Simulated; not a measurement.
**SF6 (Im-3m): the cell at rest**

Aim: bring SF6 (Im-3m) to small forces and stress, as phonons need.

Calculated with an electronic-structure code; DFT PBEsol, scalar-relativistic, plane waves, PAW.

## (1) Starting point

It takes space group Im-3m (No. 229, cubic). The conventional cell has a = 5.747 Å, b = 5.747 Å, c = 5.747 Å, α = 90.00°, β = 90.00°, γ = 90.00°. Nearest to S lie 6 F at 1.58 Å. Nearest to F lie 1 S at 1.58 Å. Farther neighbours and most contacts between anions are not listed.

Coordinates:

```cif
data_structure
_symmetry_space_group_name_H-M 'Im-3m'
_symmetry_Int_Tables_number 229
_cell_length_a 5.7470
_cell_length_b 5.7470
_cell_length_c 5.7470
_cell_angle_alpha 90.000
_cell_angle_beta 90.000
_cell_angle_gamma 90.000
_cell_volume 189.81
loop_
_atom_site_label
_atom_site_type_symbol
_atom_site_symmetry_multiplicity
_atom_site_Wyckoff_symbol
_atom_site_fract_x
_atom_site_fract_y
_atom_site_fract_z
_atom_site_occupancy
S1 S 2 a 0.00000 0.00000 0.00000 1
F1 F 12 e 0.00000 0.00000 0.72563 1
```

## (2) A coarse first look

A quick single point on a coarse mesh tells whether the cell has a gap and how far it is from rest, which sets the k mesh and smearing that follow.

input.yaml

```yaml
crystal:
  lattice:
    - [-2.8735047362, 2.8735047362, 2.8735047362]
    - [2.8735047362, -2.8735047362, 2.8735047362]
    - [2.8735047362, 2.8735047362, -2.8735047362]
  atoms:
    - { symbol: S, position: [0.0, 0.0, 0.0] }
    - { symbol: F, position: [0.72562721, 0.72562721, 0.0] }
    - { symbol: F, position: [0.27437279, 0.27437279, 0.0] }
    - { symbol: F, position: [0.0, 0.27437279, 0.27437279] }
    - { symbol: F, position: [0.0, 0.72562721, 0.72562721] }
    - { symbol: F, position: [0.72562721, 0.0, 0.72562721] }
    - { symbol: F, position: [0.27437279, 0.0, 0.27437279] }
kpoints:
  mp_grid: { grid: [4, 4, 4] }
hamiltonian:
  xc: pbesol
scf:
  occupations: { method: gaussian, width: 0.1 }
output:
  forces: true
  stress: true
  eigenvalues: true
```

Run with:

```console
dft run input.yaml --threads 4 --pin off --max-ram 7168MiB --backend cpu --events-out ev --progress --plain --runs-dir out
```

Numbers of over 12 decimals in the logs are rounded to 6 here.

Log:

```text
Engine: dft, x86_64-unknown-linux-gnu
Pseudopotentials: kind: paw
Pseudopotential: S, paw, valence charge 6, recommended cutoff 420 eV (normal), S.paw
Pseudopotential: F, paw, valence charge 7, recommended cutoff 420 eV (normal), F.paw
Functional definition: PBEsol
  exchange = pbesol_x
  correlation = pbesol_c
Crystal: 7 atoms, lattice volume = 94.906 Å³
[...]
k-point 0: bands = [... 20 lower, -2.8810, -1.7682, -1.7682, -1.7682, 4.5529, 8.8824, 10.4496, 10.4496, ... 2 higher]
  k-point 1: bands = [... 20 lower, -2.9296, -1.8561, -1.8198, -1.8174, 5.0256, 9.2396, 10.0355, 10.2744, ... 2 higher]
  k-point 2: bands = [... 20 lower, -2.8747, -1.9625, -1.8856, -1.8667, 5.5295, 9.3854, 9.6412, 10.5091, ... 2 higher]
  k-point 7: bands = [... 20 lower, -2.8500, -1.8253, -1.8253, -1.8253, 5.0726, 10.3303, 10.3303, 10.3303, ... 2 higher]
[key lines of the parts left out:]
SCF converged after 6 iterations
Free energy (F): -5683.787106 eV
Fermi energy:    1.393196 eV
P = ⅓ Tr σ = 1.8071 GPa (18.071 kbar)
```

Elapsed: 1.2 s, on 4 threads of Intel Xeon Platinum 8488C (Sapphire Rapids), shared host; peak memory 0.4 GiB; 1.3 s of CPU time.

A gap read on the k-mesh alone can miss the band edges.

Numbers from this step:

```
pressure           : 1.807 GPa
gap on the k-mesh  : 6.321 eV
volume per atom    : 13.56 Å³
direct gap on mesh : 6.321 eV
```

The coarse mesh shows a gap of 6.32 eV and a pressure of 1.8 GPa.

## (3) Relaxation, k-mesh 6×6×6

Harmonic phonons are second derivatives at a point where the forces vanish, and they are wanted at zero stress, so atoms and cell are relaxed first.

Changes to input.yaml since step 2:

```diff
@@ -14,3 +14,3 @@
 kpoints:
-  mp_grid: { grid: [4, 4, 4] }
+  mp_grid: { grid: [6, 6, 6] }
 hamiltonian:
@@ -18,3 +18,3 @@
 scf:
-  occupations: { method: gaussian, width: 0.1 }
+  occupations: { method: gaussian, width: 0.02 }
 output:
@@ -23 +23,6 @@
   eigenvalues: true
+relax:
+  adjacent_minimum: "off"
+  f_tol: 0.005
+  max_steps: 80
+  cell: { stress_tol: 0.05 }
```

Log:

```text
[...]
Crystal: 7 atoms, lattice volume = 94.906 Å³
Basis set: ecut = 420 eV, 1865 PW (Γ), exchange–correlation on 72×72×72 points (8 copies of the dense FFT grid, shifted against one another)
Bands: 31, of which v1, the nominal top of the filled ones, is band 24 counted from 1 (23 counted from 0)
Symmetry: 48 space group operations
[...]
k-points: 16 of 216
[...]
SCF iter   1: F=—  HF=-5683.800051 eV  |F-HF|=—  |Δ(HF+E_count)|=         —  Δρ=1.29e-2  dr2=7.27e-2  ethr=1.77e-3  ⟨swp⟩=7.9  Hψ=2641  notcnv=0  defer=2
[...]
SCF iter   6: F=-5683.788191 eV  HF=-5683.788191 eV  |F-HF|=7.48e-8  |Δ(HF+E_count)|=   1.97e-6  Δρ=5.16e-6  dr2=1.93e-8  ethr=2.08e-10  ⟨swp⟩=10.3  Hψ=2466  notcnv=0
SCF 1 converged in 6 iterations: F = -5683.788191 eV  dr2 = 1.93e-8
[...]
relax step   1: F+E_penalty+E_count = -5683.78819097 eV  Δ(F+E_penalty+E_count) = +0.000e0 eV  max|allowed force component| = 9.179e-2 eV/Å  Δτ_max = 0.0000 Å  P = +1.808 GPa  Ω = 94.906 Å³  (6 SCF iters, dr2 threshold 1.00e-7 eV, accepted)
Crystal: 7 atoms, lattice volume = 100.886 Å³
Basis set: ecut = 420 eV, 1985 PW (Γ), exchange–correlation on 72×72×72 points (8 copies of the dense FFT grid, shifted against one another)
[...]
iter 1 solved again at ethr=9.03e-5 eV; its pass at ethr=3.10e-3 eV (dr2=4.33e-2 eV) is discarded
[...]
SCF iter   6: F=-5683.782973 eV  HF=-5683.782973 eV  |F-HF|=1.04e-7  |Δ(HF+E_count)|=   2.06e-6  Δρ=7.14e-6  dr2=2.99e-8  ethr=1.46e-9  ⟨swp⟩=5.4  Hψ=2050  notcnv=0
SCF 2 converged in 6 iterations: F = -5683.782973 eV  dr2 = 2.99e-8
relax step   2: F+E_penalty+E_count = -5683.78297267 eV  Δ(F+E_penalty+E_count) = +5.218e-3 eV  max|allowed force component| = 1.032e-1 eV/Å  Δτ_max = 0.0310 Å  P = +0.447 GPa  Ω = 100.886 Å³  energy of the carried Pulay correction = -2.881e-2 eV  (6 SCF iters, dr2 threshold 7.00e-7 eV, accepted)
Crystal: 7 atoms, lattice volume = 100.593 Å³
Basis set: ecut = 420 eV, 1961 PW (Γ), exchange–correlation on 72×72×72 points (8 copies of the dense FFT grid, shifted against one another)
[...]
SCF iter   4: F=-5683.784856 eV  HF=-5683.784856 eV  |F-HF|=1.73e-7  |Δ(HF+E_count)|=   3.55e-7  Δρ=2.01e-5  dr2=2.23e-7  ethr=1.39e-9  ⟨swp⟩=5.6  Hψ=2023  notcnv=0
SCF 3 converged in 4 iterations: F = -5683.784856 eV  dr2 = 2.23e-7
relax step   3: F+E_penalty+E_count = -5683.78485580 eV  Δ(F+E_penalty+E_count) = -1.883e-3 eV  max|allowed force component| = 6.829e-2 eV/Å  Δτ_max = 0.0024 Å  P = +0.346 GPa  Ω = 100.593 Å³  energy of the carried Pulay correction = -2.744e-2 eV  (4 SCF iters, dr2 threshold 6.65e-7 eV, accepted)
[... from here on, the SCF cycles and remarks between the steps are left out ...]
relax step   4: F+E_penalty+E_count = -5683.78500497 eV  Δ(F+E_penalty+E_count) = -1.492e-4 eV  max|allowed force component| = 4.294e-4 eV/Å  Δτ_max = 0.0015 Å  P = +0.004 GPa  Ω = 100.640 Å³  energy of the carried Pulay correction = -2.766e-2 eV  (4 SCF iters, dr2 threshold 2.99e-7 eV, accepted)
relax step   5: F+E_penalty+E_count = -5683.82480135 eV  Δ(F+E_penalty+E_count) = -3.980e-2 eV  max|allowed force component| = 2.992e-3 eV/Å  Δτ_max = 0.0000 Å  P = +0.763 GPa  Ω = 100.640 Å³  stress off target by 7.63e-1 GPa  SCF on the basis re-selected at this cell (its energy is not comparable with the rows above)  (6 SCF iters)
relax step   6: F+E_penalty+E_count = -5683.81905127 eV  Δ(F+E_penalty+E_count) = +5.750e-3 eV  max|allowed force component| = 1.674e-3 eV/Å  Δτ_max = 0.0158 Å  P = +0.412 GPa  Ω = 103.872 Å³  energy of the carried Pulay correction = -1.734e-2 eV  (5 SCF iters, dr2 threshold 7.00e-7 eV, accepted)
relax step   7: F+E_penalty+E_count = -5683.79623237 eV  Δ(F+E_penalty+E_count) = +2.282e-2 eV  max|allowed force component| = 1.190e-2 eV/Å  Δτ_max = 0.0194 Å  P = +0.047 GPa  Ω = 107.942 Å³  energy of the carried Pulay correction = -4.519e-2 eV  (5 SCF iters, dr2 threshold 4.25e-7 eV, accepted)
relax step   8: F+E_penalty+E_count = -5683.79693640 eV  Δ(F+E_penalty+E_count) = -7.040e-4 eV  max|allowed force component| = 5.693e-4 eV/Å  Δτ_max = 0.0007 Å  P = -0.001 GPa  Ω = 107.853 Å³  energy of the carried Pulay correction = -4.450e-2 eV  (5 SCF iters, dr2 threshold 8.85e-9 eV, accepted)
relax step   9: F+E_penalty+E_count = -5683.84837454 eV  Δ(F+E_penalty+E_count) = -5.144e-2 eV  max|allowed force component| = 2.288e-3 eV/Å  Δτ_max = 0.0000 Å  P = +0.363 GPa  Ω = 107.853 Å³  stress off target by 3.63e-1 GPa  SCF on the basis re-selected at this cell (its energy is not comparable with the rows above)  (7 SCF iters)
relax step  10: F+E_penalty+E_count = -5683.83606214 eV  Δ(F+E_penalty+E_count) = +1.231e-2 eV  max|allowed force component| = 4.432e-3 eV/Å  Δτ_max = 0.0154 Å  P = +0.145 GPa  Ω = 111.288 Å³  energy of the carried Pulay correction = -1.784e-2 eV  (5 SCF iters, dr2 threshold 3.30e-7 eV, accepted)
relax step  11: F+E_penalty+E_count = -5683.81626921 eV  Δ(F+E_penalty+E_count) = +1.979e-2 eV  max|allowed force component| = 9.072e-3 eV/Å  Δτ_max = 0.0144 Å  P = +0.043 GPa  Ω = 114.503 Å³  energy of the carried Pulay correction = -3.931e-2 eV  (6 SCF iters, dr2 threshold 5.26e-8 eV, accepted)
relax step  12: F+E_penalty+E_count = -5683.81591056 eV  Δ(F+E_penalty+E_count) = +3.586e-4 eV  max|allowed force component| = 2.240e-4 eV/Å  Δτ_max = 0.0000 Å  P = -0.001 GPa  Ω = 114.551 Å³  energy of the carried Pulay correction = -3.967e-2 eV  (4 SCF iters, dr2 threshold 5.14e-9 eV, accepted)
relax step  13: F+E_penalty+E_count = -5683.85892474 eV  Δ(F+E_penalty+E_count) = -4.301e-2 eV  max|allowed force component| = 2.804e-3 eV/Å  Δτ_max = 0.0000 Å  P = +0.172 GPa  Ω = 114.551 Å³  stress off target by 1.72e-1 GPa  SCF on the basis re-selected at this cell (its energy is not comparable with the rows above)  (6 SCF iters)
relax step  14: F+E_penalty+E_count = -5683.84495806 eV  Δ(F+E_penalty+E_count) = +1.397e-2 eV  max|allowed force component| = 5.350e-3 eV/Å  Δτ_max = 0.0141 Å  P = +0.062 GPa  Ω = 117.888 Å³  energy of the carried Pulay correction = -1.603e-2 eV  (6 SCF iters, dr2 threshold 7.43e-8 eV, accepted)
relax step  15: F+E_penalty+E_count = -5683.83889385 eV  Δ(F+E_penalty+E_count) = +6.064e-3 eV  max|allowed force component| = 1.893e-3 eV/Å  Δτ_max = 0.0044 Å  P = +0.007 GPa  Ω = 118.987 Å³  energy of the carried Pulay correction = -2.223e-2 eV  (6 SCF iters, dr2 threshold 9.51e-9 eV, accepted)
relax step  16: F+E_penalty+E_count = -5683.86263619 eV  Δ(F+E_penalty+E_count) = -2.374e-2 eV  max|allowed force component| = 3.864e-3 eV/Å  Δτ_max = 0.0000 Å  P = +0.100 GPa  Ω = 118.987 Å³  stress off target by 9.98e-2 GPa  SCF on the basis re-selected at this cell (its energy is not comparable with the rows above)  (6 SCF iters)
relax step  17: F+E_penalty+E_count = -5683.85620714 eV  Δ(F+E_penalty+E_count) = +6.429e-3 eV  max|allowed force component| = 8.083e-4 eV/Å  Δτ_max = 0.0066 Å  P = +0.033 GPa  Ω = 120.633 Å³  energy of the carried Pulay correction = -7.044e-3 eV  (6 SCF iters, dr2 threshold 2.49e-8 eV, accepted)
relax step  18: F+E_penalty+E_count = -5683.85026175 eV  Δ(F+E_penalty+E_count) = +5.945e-3 eV  max|allowed force component| = 1.702e-3 eV/Å  Δτ_max = 0.0052 Å  P = +0.006 GPa  Ω = 121.914 Å³  energy of the carried Pulay correction = -1.313e-2 eV  (7 SCF iters, accepted)
relax step  19: F+E_penalty+E_count = -5683.86352140 eV  Δ(F+E_penalty+E_count) = -1.326e-2 eV  max|allowed force component| = 2.918e-3 eV/Å  Δτ_max = 0.0000 Å  P = +0.058 GPa  Ω = 121.914 Å³  stress off target by 5.83e-2 GPa  SCF on the basis re-selected at this cell (its energy is not comparable with the rows above)  (6 SCF iters)
relax step  20: F+E_penalty+E_count = -5683.85835903 eV  Δ(F+E_penalty+E_count) = +5.162e-3 eV  max|allowed force component| = 5.010e-4 eV/Å  Δτ_max = 0.0051 Å  P = +0.011 GPa  Ω = 123.218 Å³  energy of the carried Pulay correction = -5.406e-3 eV  (6 SCF iters, dr2 threshold 8.49e-9 eV, accepted)
relax step  21: F+E_penalty+E_count = -5683.85600077 eV  Δ(F+E_penalty+E_count) = +2.358e-3 eV  max|allowed force component| = 2.696e-4 eV/Å  Δτ_max = 0.0021 Å  P = -0.001 GPa  Ω = 123.757 Å³  energy of the carried Pulay correction = -7.786e-3 eV  (7 SCF iters, accepted)
[...]
SCF iter   6: F=-5683.864486 eV  HF=-5683.864486 eV  |F-HF|=1.64e-11  |Δ(HF+E_count)|=   4.78e-9  Δρ=4.41e-8  dr2=2.28e-12  ethr=1.00e-12  ⟨swp⟩=4.2  Hψ=1565  notcnv=0
SCF 22 converged in 6 iterations: F = -5683.864486 eV  dr2 = 2.28e-12
relax step  22: F+E_penalty+E_count = -5683.86448589 eV  Δ(F+E_penalty+E_count) = -8.485e-3 eV  max|allowed force component| = 4.075e-4 eV/Å  Δτ_max = 0.0000 Å  P = +0.030 GPa  Ω = 123.757 Å³  stress off target by 2.99e-2 GPa  SCF on the basis re-selected at this cell (its energy is not comparable with the rows above)  (6 SCF iters)
[...]
SCF converged after 6 iterations
Free energy (F): -5683.864486 eV
[...]
Internal energy: -5683.864486 eV  (E = F + TS)
E sigma→0 (E₀):  -5683.864486 eV
Fermi energy:    -0.564697 eV
[...]
--- Forces (eV/Å), atoms counted from 1 ---
  atom   1  S     -0.00000000     0.00000000     0.00000000
  atom   2  F     -0.00000000    -0.00000000    -0.00040750
  atom   3  F      0.00000000     0.00000000     0.00040750
  atom   4  F      0.00040750    -0.00000000     0.00000000
  atom   5  F     -0.00040750     0.00000000     0.00000000
  atom   6  F     -0.00000000    -0.00040750    -0.00000000
  atom   7  F      0.00000000     0.00040750     0.00000000
  max |Σ_I F_I| component: 4.88e-19 eV/Å
--- Stress (GPa, compression-positive) ---
        0.029870       0.000000      -0.000000
       -0.000000       0.029870      -0.000000
       -0.000000       0.000000       0.029870
  P = ⅓ Tr σ = 0.0299 GPa (0.299 kbar)
--- Band table (eV; the first three rows and the last of 16) ---
  k-point 0: bands = [... 20 lower, -4.9582, -3.7776, -3.7776, -3.7776, 2.6482, 6.3136, 8.1788, 8.1788, ... 3 higher]
  k-point 1: bands = [... 20 lower, -4.9573, -3.7919, -3.7862, -3.7859, 2.8036, 6.4261, 8.0248, 8.1093, ... 3 higher]
  k-point 2: bands = [... 20 lower, -4.8888, -3.8230, -3.8060, -3.8036, 3.1272, 6.7180, 7.7240, 7.9700, ... 3 higher]
  k-point 15: bands = [... 20 lower, -4.8369, -3.8029, -3.8029, -3.8029, 3.1300, 8.1257, 8.1257, 8.1257, ... 3 higher]
--- Relaxed structure (16 steps of the walk, 16 accepted, 6 SCFs on fresh bases) ---
  F+E_penalty+E_count = -5683.86448589 eV   max|allowed force component| = 4.075e-4 eV/Å   (the final SCF, on the basis selected at the relaxed cell)
  cell:  # Å, volume = 123.7566 Å³
    - [-3.139324, 3.139324, 3.139324]
    - [3.139324, -3.139324, 3.139324]
    - [3.139324, 3.139324, -3.139324]
  atoms:
    - { symbol: S, position: [2.244489382097488e-19, 0, -1.5471395853332404e-19] }
    - { symbol: F, position: [0.748047, 0.748047, -1.5471395853332385e-19] }
    - { symbol: F, position: [0.251953, 0.251953, -1.54713958533324e-19] }
    - { symbol: F, position: [2.2444893820974893e-19, 0.251953, 0.251953] }
    - { symbol: F, position: [2.24448938209749e-19, 0.748047, 0.748047] }
    - { symbol: F, position: [0.748047, 0, 0.748047] }
    - { symbol: F, position: [0.251953, 0, 0.251953] }
```

Elapsed: 13 s, on 4 threads; peak memory 0.51 GiB.

Relaxation path:

```csv
step,energy less that of the first step (eV),largest force component (eV/Å),pressure (GPa),volume (Å³)
1,0.0000,0.0918,1.81,94.91
2,0.0052,0.1032,0.45,100.89
3,0.0033,0.0683,0.35,100.59
4,0.0032,0.0004,0.00,100.64
5*,-0.0366,0.0030,0.76,100.64
6,-0.0309,0.0017,0.41,103.87
7,-0.0080,0.0119,0.05,107.94
8,-0.0087,0.0006,0.00,107.85
9*,-0.0602,0.0023,0.36,107.85
10,-0.0479,0.0044,0.15,111.29
11,-0.0281,0.0091,0.04,114.50
12,-0.0277,0.0002,0.00,114.55
13*,-0.0707,0.0028,0.17,114.55
14,-0.0568,0.0053,0.06,117.89
15,-0.0507,0.0019,0.01,118.99
16*,-0.0744,0.0039,0.10,118.99
17,-0.0680,0.0008,0.03,120.63
18,-0.0621,0.0017,0.01,121.91
19*,-0.0753,0.0029,0.06,121.91
20,-0.0702,0.0005,0.01,123.22
21,-0.0678,0.0003,0.00,123.76
22*,-0.0763,0.0004,0.03,123.76
```

Relaxation steps marked * repeat the geometry before them on a plane-wave basis chosen anew for their cell, so energy and pressure can jump there.

The run keeps the 48 symmetry operations that it works with, so distortions that break them were not tested.

```csv
"conventional cell, symmetrised",before,after,change
a (Å),5.747,6.279,+9.3 %
b (Å),5.747,6.279,+9.3 %
c (Å),5.747,6.279,+9.3 %
volume (Å³/atom),13.56,17.68,+30.4 %
```

The atoms that moved most (Å, as changes of fractional coordinates times the final cell):

```csv
atom,dx,dy,dz,length
F3,0.000,0.000,-0.141,0.141
F4,-0.141,0.000,0.000,0.141
F7,0.000,-0.141,0.000,0.141
F2,0.000,0.000,0.141,0.141
F5,0.141,0.000,0.000,0.141
F6,0.000,0.141,0.000,0.141
```

Numbers from this step:

| Item | Value |
| --- | --- |
| pressure | 0.02987 GPa |
| gap on the k-mesh | 6.426 eV |
| volume per atom | 17.68 Å³ |
| direct gap on mesh | 6.426 eV |

In this step the volume went from 13.56 to 17.68 Å³/atom.

(Part 1 of 2 ends here.)

[Logs are printed without paths, hosts, clocks, repeated set-up lines and the standing remarks that a program may print on its own settings, such as how far it seeks lower states.]

[Hosts, paths, dates, database ids (printed as entryN), source tags and the programs' standing remarks are cut or masked in the printed files.]
